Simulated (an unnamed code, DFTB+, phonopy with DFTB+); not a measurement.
# LiHg (Pm-3m): cheap methods against DFT phonons

Aim: how near do cheap force models come to DFT for the phonons of LiHg (Pm-3m)?

Calculated with the unnamed code; DFT PBEsol, scalar-relativistic, plane waves, PAW (first level).

The database entry behind the starting cell differs from later determinations by our own check (0.1 to 0.3 % short, probably kX units), so it need not match the best structure at ambient conditions.

## 1. The starting structure

Symmetry: Pm-3m, No. 221, cubic system. Conventional cell: a = 3.287 Å, b = 3.287 Å, c = 3.287 Å, α = 90.00°, β = 90.00°, γ = 90.00°. Li has 8 Hg at 2.85 Å nearest. Nearest to Hg lie 8 Li at 2.85 Å. Farther neighbours are not listed.

As a file:

```cif
data_structure
_symmetry_space_group_name_H-M 'Pm-3m'
_symmetry_Int_Tables_number 221
_cell_length_a 3.2870
_cell_length_b 3.2870
_cell_length_c 3.2870
_cell_angle_alpha 90.000
_cell_angle_beta 90.000
_cell_angle_gamma 90.000
_cell_volume 35.51
loop_
_atom_site_label
_atom_site_type_symbol
_atom_site_symmetry_multiplicity
_atom_site_Wyckoff_symbol
_atom_site_fract_x
_atom_site_fract_y
_atom_site_fract_z
_atom_site_occupancy
Li1 Li 1 a 0.00000 0.00000 0.00000 1
Hg1 Hg 1 b 0.50000 0.50000 0.50000 1
```

## 2. A first look

A cheap run with smearing and empty bands tells whether the crystal has a gap, which sets the smearing width and the k meshes later on.

input.yaml

```yaml
crystal:
  lattice:
    - [3.287, 0.0, 0.0]
    - [0.0, 3.287, 0.0]
    - [0.0, 0.0, 3.287]
  atoms:
    - { symbol: Li, position: [0.0, 0.0, 0.0] }
    - { symbol: Hg, position: [0.5, 0.5, 0.5] }
kpoints:
  mp_grid: { grid: [6, 6, 6] }
hamiltonian:
  xc: pbesol
scf:
  occupations: { method: gaussian, width: 0.1 }
output:
  forces: true
  stress: true
  eigenvalues: true
```

On the command line:

```console
dft run input.yaml --threads 2 --pin off --max-ram 5120MiB --backend cpu --events-out ev --progress --plain --runs-dir out
```

Numbers of over 12 decimals in the logs are rounded to 6 here.

The log of the run:

```text
Engine: dft, x86_64-unknown-linux-gnu
Pseudopotentials: kind: paw
Pseudopotential: Li, paw, valence charge 3, recommended cutoff 420 eV (normal), Li.paw
Pseudopotential: Hg, paw, valence charge 20, recommended cutoff 420 eV (normal), Hg.paw
Functional definition: PBEsol
  exchange = pbesol_x
  correlation = pbesol_c
Crystal: 2 atoms, lattice volume = 35.514 Å³
Basis set: ecut = 420 eV, 739 PW (Γ), exchange–correlation on 48×48×48 points (8 copies of the dense FFT grid, shifted against one another)
Bands: 16, of which v1, the nominal top of the filled ones, is band 12 counted from 1 (11 counted from 0)
Symmetry: 48 space group operations
Space group: Pm-3m (ITA 221), of the structure as read, at distance tolerance 3.3e-5 Å
k-points: 20 of 216
Non-local potential: Li, projectors of the file, l = 0: 3, l = 1: 2, l = 2: 1
Non-local potential: Hg, projectors of the file, l = 0: 3, l = 1: 2, l = 2: 2, l = 3: 1
[...]
E_ewald      = -2752.638739
  E_core_change = 0.328651  (= ΣΔE_core)
  E_smearing   = -0.004314  (= −TS)
  E_closure    = 0.000000  (closes the sum)
  Σ components = -13871.826000   (vs F -13871.826000, Δ=0.00e0)
--- Forces (eV/Å), atoms counted from 1 ---
  atom   1  Li    -0.00000000     0.00000000    -0.00000000
  atom   2  Hg     0.00000000     0.00000000     0.00000000
  max |Σ_I F_I| component: 4.60e-29 eV/Å
--- Stress (GPa, compression-positive) ---
       -0.406776      -0.000000       0.000000
        0.000000      -0.406776       0.000000
        0.000000       0.000000      -0.406776
  P = ⅓ Tr σ = -0.4068 GPa (-4.068 kbar)
--- Band table (eV; the first three rows and the last of 20) ---
  k-point 0: bands = [... 8 lower, 4.3992, 4.3992, 4.3992, 16.2501, 16.2501, 16.2501, 21.3577, 21.3577]
  k-point 1: bands = [... 8 lower, 4.2836, 4.2836, 4.4094, 14.0506, 16.8275, 16.8275, 21.2851, 21.9749]
  k-point 2: bands = [... 8 lower, 4.0650, 4.4299, 4.9534, 10.7926, 18.4143, 18.4143, 21.1159, 21.8141]
  k-point 19: bands = [... 8 lower, 4.8703, 4.8703, 12.1904, 13.5018, 13.5018, 13.5018, 16.2900, 16.2900]
[key lines of the parts left out:]
SCF converged after 6 iterations
Free energy (F): -13871.826000 eV
Fermi energy:    11.200057 eV
```

Run time: 0.54 s. Hardware: 2 threads of AMD EPYC 7R43, shared host; peak memory 0.33 GiB; 0.82 s of CPU time.

Worked out from the results:

* pressure: -0.4068 GPa
* volume per atom: 17.76 Å³
* gap on the k-mesh: 0 eV

No gap opens on this mesh, so smearing is kept; the start stands at -0.41 GPa.

## 3. Relaxation

Harmonic phonons need atoms free of forces, and the cell at zero pressure is wanted, so the reference level first brings cell and atoms to rest.

input.yaml, the sections that differ from step 2:

```yaml
kpoints:
  mp_grid: { grid: [12, 12, 12] }
output:
  forces: true
  stress: true
  eigenvalues: true
  write_density: true
  write_potential: true
  elf: true
  volumetric_format: npy
relax:
  adjacent_minimum: "off"
  f_tol: 0.005
  max_steps: 80
  cell: { stress_tol: 0.05 }
# crystal, hamiltonian, scf: as in step 2
```

The log of the run:

```text
[...]
Crystal: 2 atoms, lattice volume = 35.514 Å³
Basis set: ecut = 420 eV, 739 PW (Γ), exchange–correlation on 48×48×48 points (8 copies of the dense FFT grid, shifted against one another)
Bands: 16, of which v1, the nominal top of the filled ones, is band 12 counted from 1 (11 counted from 0)
Symmetry: 48 space group operations
[...]
k-points: 84 of 1728
[...]
SCF iter   1: F=—  HF=-13871.854885 eV  |F-HF|=—  |Δ(HF+E_count)|=         —  Δρ=3.17e-3  dr2=3.47e-3  ethr=1.77e-3  ⟨swp⟩=5.5  Hψ=6175  notcnv=0
[...]
SCF iter   6: F=-13871.853431 eV  HF=-13871.853431 eV  |F-HF|=1.25e-9  |Δ(HF+E_count)|=   3.94e-9  Δρ=1.69e-6  dr2=1.39e-9  ethr=2.23e-10  ⟨swp⟩=6.2  Hψ=7240  notcnv=0
SCF 1 converged in 6 iterations: F = -13871.853431 eV  dr2 = 1.39e-9
[...]
relax step   1: F+E_penalty+E_count = -13871.85343147 eV  Δ(F+E_penalty+E_count) = +0.000e0 eV  max|allowed force component| = 1.402e-28 eV/Å  Δτ_max = 0.0000 Å  P = -1.015 GPa  Ω = 35.514 Å³  (6 SCF iters, dr2 threshold 1.00e-7 eV, accepted)
[...]
relax step   2: F+E_penalty+E_count = -13871.85633658 eV  Δ(F+E_penalty+E_count) = -2.905e-3 eV  max|allowed force component| = 2.584e-30 eV/Å  Δτ_max = 0.0000 Å  P = +0.409 GPa  Ω = 34.224 Å³  energy of the carried Pulay correction = +2.479e-4 eV  (5 SCF iters, dr2 threshold 2.00e-7 eV, accepted)
[...]
relax step   4: F+E_penalty+E_count = -13871.85651454 eV  Δ(F+E_penalty+E_count) = +1.817e-4 eV  max|allowed force component| = 6.278e-30 eV/Å  Δτ_max = 0.0000 Å  P = -0.021 GPa  Ω = 34.585 Å³  stress off target by 2.08e-2 GPa  SCF on the basis re-selected at this cell (its energy is not comparable with the rows above)  (5 SCF iters)
basis re-selected at this cell: Δ(F+E_penalty+E_count) = +1.817e-4 eV, ΔP = +0.001 GPa vs the last step (what re-selecting the basis moved, of the pressure what is left beyond the Pulay correction that the steps carried, after the strain that the cell walked since its last selection, with what the two solves' SCF thresholds leave and, on support functions, any second-order correction that the steps lacked; it is no m [...]
SCF converged after 5 iterations
Free energy (F): -13871.856515 eV
[...]
Internal energy: -13871.854190 eV  (E = F + TS)
E sigma→0 (E₀):  -13871.855352 eV
Entropy (-TS):   -0.002325 eV (-1.162 meV/atom)
Fermi energy:    11.509147 eV
[...]
--- Stress (GPa, compression-positive) ---
       -0.020805       0.000000       0.000000
        0.000000      -0.020805       0.000000
        0.000000       0.000000      -0.020805
  P = ⅓ Tr σ = -0.0208 GPa (-0.208 kbar)
--- Band table (eV; the first three rows and the last of 84) ---
  k-point 0: bands = [... 8 lower, 4.7471, 4.7471, 4.7471, 16.7029, 16.7029, 16.7029, 21.9184, 21.9184]
  k-point 1: bands = [... 8 lower, 4.7138, 4.7138, 4.7500, 15.9873, 16.8543, 16.8543, 21.8932, 22.4164]
  k-point 2: bands = [... 8 lower, 4.6245, 4.6245, 4.7579, 14.4906, 17.2965, 17.2965, 21.8211, 22.6383]
  k-point 83: bands = [... 8 lower, 5.2411, 5.2411, 12.7507, 13.9093, 13.9093, 13.9093, 16.7801, 16.7801]
--- Relaxed structure (3 steps of the walk, 3 accepted, 1 SCFs on fresh bases) ---
  F+E_penalty+E_count = -13871.85651454 eV   max|allowed force component| = 6.278e-30 eV/Å   (the final SCF, on the basis selected at the relaxed cell)
  cell:  # Å, volume = 34.5849 Å³
    - [3.258084, 0, 0]
    - [0, 3.258084, 0]
    - [0, 0, 3.258084]
  atoms:
    - { symbol: Li, position: [0, 0, 0] }
    - { symbol: Hg, position: [0.5, 0.5, 0.5] }
```

Wall time 4.9 s (2 threads); peak memory 0.4 GiB.

The steps of the relaxation:

```csv
step,energy less that of the first step (eV),largest force component (eV/Å),pressure (GPa),volume (Å³)
1,0.0000,0.0000,-1.01,35.51
2,-0.0029,0.0000,0.41,34.22
3,-0.0033,0.0000,-0.02,34.58
4*,-0.0031,0.0000,-0.02,34.58
```

Relaxation steps marked * repeat the geometry before them on a plane-wave basis chosen anew for their cell, so energy and pressure can jump there.

The run keeps the 48 symmetry operations that it works with, so distortions that break them were not tested.

```csv
"conventional cell, symmetrised",before,after,change
a (Å),3.287,3.258,-0.9 %
b (Å),3.287,3.258,-0.9 %
c (Å),3.287,3.258,-0.9 %
volume (Å³/atom),17.76,17.29,-2.6 %
```

Final coordinates:

```xyz
2
Lattice="3.2581 0.0000 0.0000 0.0000 3.2581 0.0000 0.0000 0.0000 3.2581" Properties=species:S:1:pos:R:3 pbc="T T T"
Li    0.0000    0.0000    0.0000
Hg    1.6290    1.6290    1.6290
```

Numbers from this step:

| Item | Value |
| --- | --- |
| pressure | -0.02081 GPa |
| volume per atom | 17.29 Å³ |

## 4. Tight relaxation

Linear response wants forces and stress near zero, so the relaxation is tightened. Mesh or smearing change with it, which can move the cell a little.

input.yaml

```yaml
crystal:
  lattice:
    - [3.2580842251, 0.0, 0.0]
    - [0.0, 3.2580842251, 0.0]
    - [0.0, 0.0, 3.2580842251]
  atoms:
    - { symbol: Li, position: [0.0, 0.0, 0.0] }
    - { symbol: Hg, position: [0.5, 0.5, 0.5] }
kpoints:
  mp_grid: { grid: [12, 12, 12] }
hamiltonian:
  xc: pbesol
scf:
  occupations: { method: methfessel_paxton, width: 0.15 }
output:
  forces: true
  stress: true
  eigenvalues: true
relax:
  adjacent_minimum: "off"
  f_tol: 0.001
  max_steps: 60
  cell: { stress_tol: 0.01 }
```

The log of the run:

```text
[...]
Crystal: 2 atoms, lattice volume = 34.585 Å³
Basis set: ecut = 420 eV, 691 PW (Γ), exchange–correlation on 48×48×48 points (8 copies of the dense FFT grid, shifted against one another)
Bands: 16, of which v1, the nominal top of the filled ones, is band 12 counted from 1 (11 counted from 0)
Symmetry: 48 space group operations
[...]
k-points: 84 of 1728
[...]
SCF iter   1: F=—  HF=-13871.856525 eV  |F-HF|=—  |Δ(HF+E_count)|=         —  Δρ=3.21e-3  dr2=3.35e-3  ethr=1.77e-3  ⟨swp⟩=5.0  Hψ=6073  notcnv=0
[...]
SCF iter   5: F=-13871.855114 eV  HF=-13871.855114 eV  |F-HF|=3.48e-8  |Δ(HF+E_count)|=   1.91e-6  S|Δr|=    0.00e0  Δρ=1.40e-5  dr2=4.04e-8  ethr=4.35e-10  ⟨swp⟩=4.1  Hψ=5350  notcnv=0
SCF 1 converged in 5 iterations: F = -13871.855114 eV  dr2 = 4.04e-8
[...]
relax step   1: F+E_penalty+E_count = -13871.85511360 eV  Δ(F+E_penalty+E_count) = +0.000e0 eV  max|allowed force component| = 1.225e-28 eV/Å  Δτ_max = 0.0000 Å  P = -0.030 GPa  Ω = 34.585 Å³  (5 SCF iters, dr2 threshold 1.00e-7 eV, accepted)
[...]
relax step   2: F+E_penalty+E_count = -13871.85512234 eV  Δ(F+E_penalty+E_count) = -8.742e-6 eV  max|allowed force component| = 1.261e-29 eV/Å  Δτ_max = 0.0000 Å  P = +0.010 GPa  Ω = 34.551 Å³  energy of the carried Pulay correction = +6.583e-6 eV  (4 SCF iters, dr2 threshold 2.19e-9 eV, accepted)
[...]
relax step   5: F+E_penalty+E_count = -13871.85511821 eV  Δ(F+E_penalty+E_count) = -5.454e-6 eV  max|allowed force component| = 3.176e-30 eV/Å  Δτ_max = 0.0000 Å  P = -0.000 GPa  Ω = 34.559 Å³  stress off target by 3.12e-4 GPa  SCF on the basis re-selected at this cell (its energy is not comparable with the rows above)  (4 SCF iters)
basis re-selected at this cell: Δ(F+E_penalty+E_count) = -5.454e-6 eV, ΔP = -0.000 GPa vs the last step (what re-selecting the basis moved, of the pressure what is left beyond the Pulay correction that the steps carried, after the strain that the cell walked since its last selection, with what the two solves' SCF thresholds leave and, on support functions, any second-order correction that the steps lacked; it is no m [...]
SCF converged after 4 iterations
Stability not checked: this state was not tested for a lower state beside it, because cold or Methfessel-Paxton smearing, or corrected tetrahedra, fill the levels in a way that the test cannot read (fill_not_monotonic; see scf.lower_state_search)
Free energy (F): -13871.855118 eV
[...]
Internal energy: -13871.856090 eV  (E = F + TS)
E sigma→0 (E₀):  -13871.855361 eV
Entropy (-TS):   0.000972 eV (0.486 meV/atom)
Fermi energy:    11.518818 eV
[...]
--- Stress (GPa, compression-positive) ---
       -0.000312       0.000000      -0.000000
        0.000000      -0.000312      -0.000000
       -0.000000      -0.000000      -0.000312
  P = ⅓ Tr σ = -0.0003 GPa (-0.003 kbar)
--- Band table (eV; the first three rows and the last of 84) ---
  k-point 0: bands = [... 8 lower, 4.7572, 4.7572, 4.7572, 16.7157, 16.7157, 16.7157, 21.9343, 21.9343]
  k-point 1: bands = [... 8 lower, 4.7239, 4.7239, 4.7601, 16.0001, 16.8672, 16.8672, 21.9090, 22.4330]
  k-point 2: bands = [... 8 lower, 4.6345, 4.6345, 4.7681, 14.5030, 17.3097, 17.3097, 21.8363, 22.6570]
  k-point 83: bands = [... 8 lower, 5.2519, 5.2519, 12.7667, 13.9209, 13.9209, 13.9209, 16.7940, 16.7940]
--- Relaxed structure (3 steps of the walk, 3 accepted, 2 SCFs on fresh bases) ---
[...]
cell:  # Å, volume = 34.5594 Å³
    - [3.257282, 0, 0.0]
    - [0, 3.257282, 0]
    - [0.0, 0, 3.257282]
  atoms:
    - { symbol: Li, position: [0, 0, 0] }
    - { symbol: Hg, position: [0.5, 0.5, 0.5] }
```

It took 6.5 s on 2 threads; peak memory 0.4 GiB; 10 s of CPU time.

Little changed from the start: no atom moved by 0.005 Å and no cell edge by 0.1 %.

Worked out from the results:

```
pressure        : -3.12e-4 GPa
volume per atom : 17.28 Å³
```

The pressure is down to 3.1e-4 GPa, small enough for phonons.

## 5. Reference phonons by linear response

Linear response needs no supercell and no finite shift, so it serves as the reference.

input.yaml

```yaml
crystal:
  lattice:
    - [3.2572816513, 0.0, 0.0]
    - [0.0, 3.2572816513, 0.0]
    - [0.0, 0.0, 3.2572816513]
  atoms:
    - { symbol: Li, position: [0.0, 0.0, 0.0] }
    - { symbol: Hg, position: [0.5, 0.5, 0.5] }
kpoints:
  mp_grid: { grid: [12, 12, 12] }
hamiltonian:
  xc: pbesol
scf:
  occupations: { method: methfessel_paxton, width: 0.15 }
output:
  eigenvalues: true
phonons:
  method: dfpt
  qmesh: [3, 3, 3]
  temperatures: { t_max: 1000, t_step: 50 }
  qpath:
    path:
      - [[0.0, 0.0, 0.0], [0.0, 0.5, 0.0], [0.5, 0.5, 0.0], [0.0, 0.0, 0.0], [0.5, 0.5, 0.5], [0.0, 0.5, 0.0]]
      - [[0.5, 0.5, 0.5], [0.5, 0.5, 0.0]]
    npoints: 12
```

The log of the run:

```text
[...]
Crystal: 2 atoms, lattice volume = 34.559 Å³
Basis set: ecut = 420 eV, 691 PW (Γ), exchange–correlation on 48×48×48 points (8 copies of the dense FFT grid, shifted against one another)
Bands: 16, of which v1, the nominal top of the filled ones, is band 12 counted from 1 (11 counted from 0)
Symmetry: 48 space group operations
k-points: 84 of 1728
[...]
SCF iter   1: F=—  HF=-13871.856521 eV  |F-HF|=—  |Δ(HF+E_count)|=         —  Δρ=3.21e-3  dr2=3.35e-3  ethr=1.77e-3  ⟨swp⟩=5.0  Hψ=6073  notcnv=0
[...]
SCF iter   7: F=-13871.855118 eV  HF=-13871.855118 eV  |F-HF|=0.00e0  |Δ(HF+E_count)|=  2.18e-11  S|Δr|=    0.00e0  Δρ=7.72e-8  dr2=5.78e-13  ethr=1.00e-12  ⟨swp⟩=6.5  Hψ=5616  notcnv=0
SCF 1 converged in 7 iterations: F = -13871.855118 eV  dr2 = 5.78e-13
[...]
phonons: the bands overlap, so this run is a metal and interpolates without the dipole-dipole term. If the crystal is really an insulator or semiconductor, its LO-TO splitting is missing
NSCF: frozen V_eff on 84 k-points
[...]
DFPT response loops at q = (0, 0, 0) (fractional): preconditioner auto → Kerker (q_TF=auto, 2.549 Å⁻¹) (partly filled bands, converged f_vac=0.000); β = 1.00, the filter's whole step (`scf.mixing.beta` (0.50) is not read by the response loops under this deck's `scf.mixing.preconditioner`; to damp them name `kerker` or `kerker_dos`, under which they read `scf.mixing.beta`, and type it under 1.00, their step now; both keys bind the ground state too); Broyden in place of MSR1
[...]
SCF converged after 7 iterations
[...]
Free energy (F): -13871.855118 eV
[...]
Internal energy: -13871.856090 eV  (E = F + TS)
E sigma→0 (E₀):  -13871.855361 eV
Entropy (-TS):   0.000972 eV (0.486 meV/atom)
Fermi energy:    11.518818 eV
[...]
--- Band table (eV; the first three rows and the last of 84) ---
  k-point 0: bands = [... 8 lower, 4.7572, 4.7572, 4.7572, 16.7157, 16.7157, 16.7157, 21.9343, 21.9343]
  k-point 1: bands = [... 8 lower, 4.7239, 4.7239, 4.7601, 16.0001, 16.8672, 16.8672, 21.9090, 22.4330]
  k-point 2: bands = [... 8 lower, 4.6345, 4.6345, 4.7681, 14.5030, 17.3097, 17.3097, 21.8363, 22.6570]
  k-point 83: bands = [... 8 lower, 5.2519, 5.2519, 12.7667, 13.9209, 13.9209, 13.9209, 16.7940, 16.7940]
--- Phonons (Γ-DFPT): 2 representative perturbations + reference (Σ response iterations 7) ---
  ASR residual: 5.114e-5 → 0.000e0 eV/Å²; symmetrization residual: 1.130e-6 eV/Å²
  ASR residual per site (eV/Å²): 4.62e-6 5.11e-5
  Γ frequencies (cm⁻¹): 0.00 0.00 0.00 275.08 275.08 275.08
--- Phonons (arbitrary-q DFPT): 4 irreducible q on the 3×3×3 mesh ---
  q = [0.0000, 0.0000, 0.0000] (star 1, of the zone-centre solve; hermiticity 1.21e-6, symmetrization 7.49e-12): -0.00 -0.00 0.00 275.08 275.08 275.08
  q = [0.0000, 0.0000, 0.3333] (star 6, 4 solved perturbations in 1848 linear systems a pass and spin channel, the states on 588 of 1728 k-point pairs; hermiticity 4.92e-7, symmetrization 2.41e-11): 47.24 47.24 58.36 291.10 291.10 314.28
[...]
q = [0.3333, 0.3333, 0.3333] (star 8, 2 solved perturbations on 936 of 1728 k-point pairs; hermiticity 5.84e-7, symmetrization 1.72e-12): 48.60 55.36 55.36 305.49 313.94 313.94
  sum rule: each row above includes the acoustic sum rule's correction from the zone centre's row sums; it moved no ω² by more than (0.43 cm⁻¹)²
  mesh force constants: q→R imaginary residual 1.56e-16; ASR residual 5.114e-5 → 0.000e0 eV/Å²; symmetrization residual 2.220e-15 eV/Å²
  interpolated dispersion: 74 rows × 6 modes
  density of states and harmonic sums: on the 21×21×21 q-mesh, interpolated from the force constants of a 3×3×3 supercell (no non-analytic term)
  largest difference from the sums on the solved wave vectors: F 3.42e-2 eV, S 4.38e-5 and C_V 9.55e-6 eV/K
  zero-point energy: 0.064813 eV/cell   skipped modes (ω ≤ 0): 3   left out of the sums: 5.40e-5 of the cell's modes: C_V's classical limit lies that fraction below 3 k_B per atom; for a crystal, a wire or a layer, F and S can be off by more, and a phonons.interpolated_qmesh denser along its periods is the remedy for the sampling
```

Elapsed: 2.2 min, on 2 threads; peak memory 1.4 GiB; 4.3 min of CPU time.

Worked out from the results:

```yaml
sum_rule_residual_before_enforcement: 5.11e-5 eV/Å²
lowest_frequency_on_the_path: 0 cm⁻¹
share_of_modes_beyond_3i_cm_minus1_on_the_dense_interpolated_mesh: 0
mean_frequency: 174.3 cm⁻¹
debye_temperature_second_moment: 401 K
logarithmic_mean_frequency: 118.3 cm⁻¹
highest_optical_zone_centre_mode_no_lo_to_term: 275.1 cm⁻¹
lowest_optical_zone_centre_mode: 275.1 cm⁻¹
lowest_mode_on_the_q_mesh_acoustic_ones_at_the_zone_centre_apart: 32.45 cm⁻¹
zero_point_energy_per_atom: 32.41 meV
heat_capacity_at_300_k: 22.93 J/(mol atoms K)
vibrational_entropy_at_300_k: 40.15 J/(mol atoms K)
```

Frequencies (cm⁻¹) at each irreducible wavevector; negative means imaginary. Frequencies by wavevector:

```csv
q (fractions),star,mode 1,mode 2,mode 3,mode 4,mode 5,mode 6
0 0 0,1,0,0,0,275.1,275.1,275.1
0 0 0.3333,6,47.24,47.24,58.36,291.1,291.1,314.3
0 0.3333 0.3333,12,32.45,48.86,53.4,281.2,302.7,307.8
0.3333 0.3333 0.3333,8,48.6,55.36,55.36,305.5,313.9,313.9
```

No LO-TO term; unit eigenvectors of the mass-weighted matrix. The modes at Γ (shares of kinetic energy by element, %):

```csv
mode,frequency (cm⁻¹),symmetry,Li %,Hg %
1,0.0,T1u,3,97
2,0.0,T1u,3,97
3,0.0,T1u,3,97
4,275.1,T1u,97,3
5,275.1,T1u,97,3
6,275.1,T1u,97,3
```

Displacements in mode 6 (275.1 cm⁻¹), the largest set to 1:
```
Li1  0.00 -0.08  1.00
Hg2  0.00  0.00 -0.03
```

The lowest mode on the 3×3×3 mesh, acoustic ones at Γ apart, lies at 32 cm⁻¹.

(Continued in part 2 of 3.)

[Host names and launcher messages were left out of these logs when they were recorded.]

[Logs are printed without paths, hosts, clocks, repeated set-up lines and the standing remarks that a program may print on its own settings, such as how far it seeks lower states.]

[Hosts, paths, dates, database ids (printed as entryN), source tags and the programs' standing remarks are cut or masked in the printed files.]
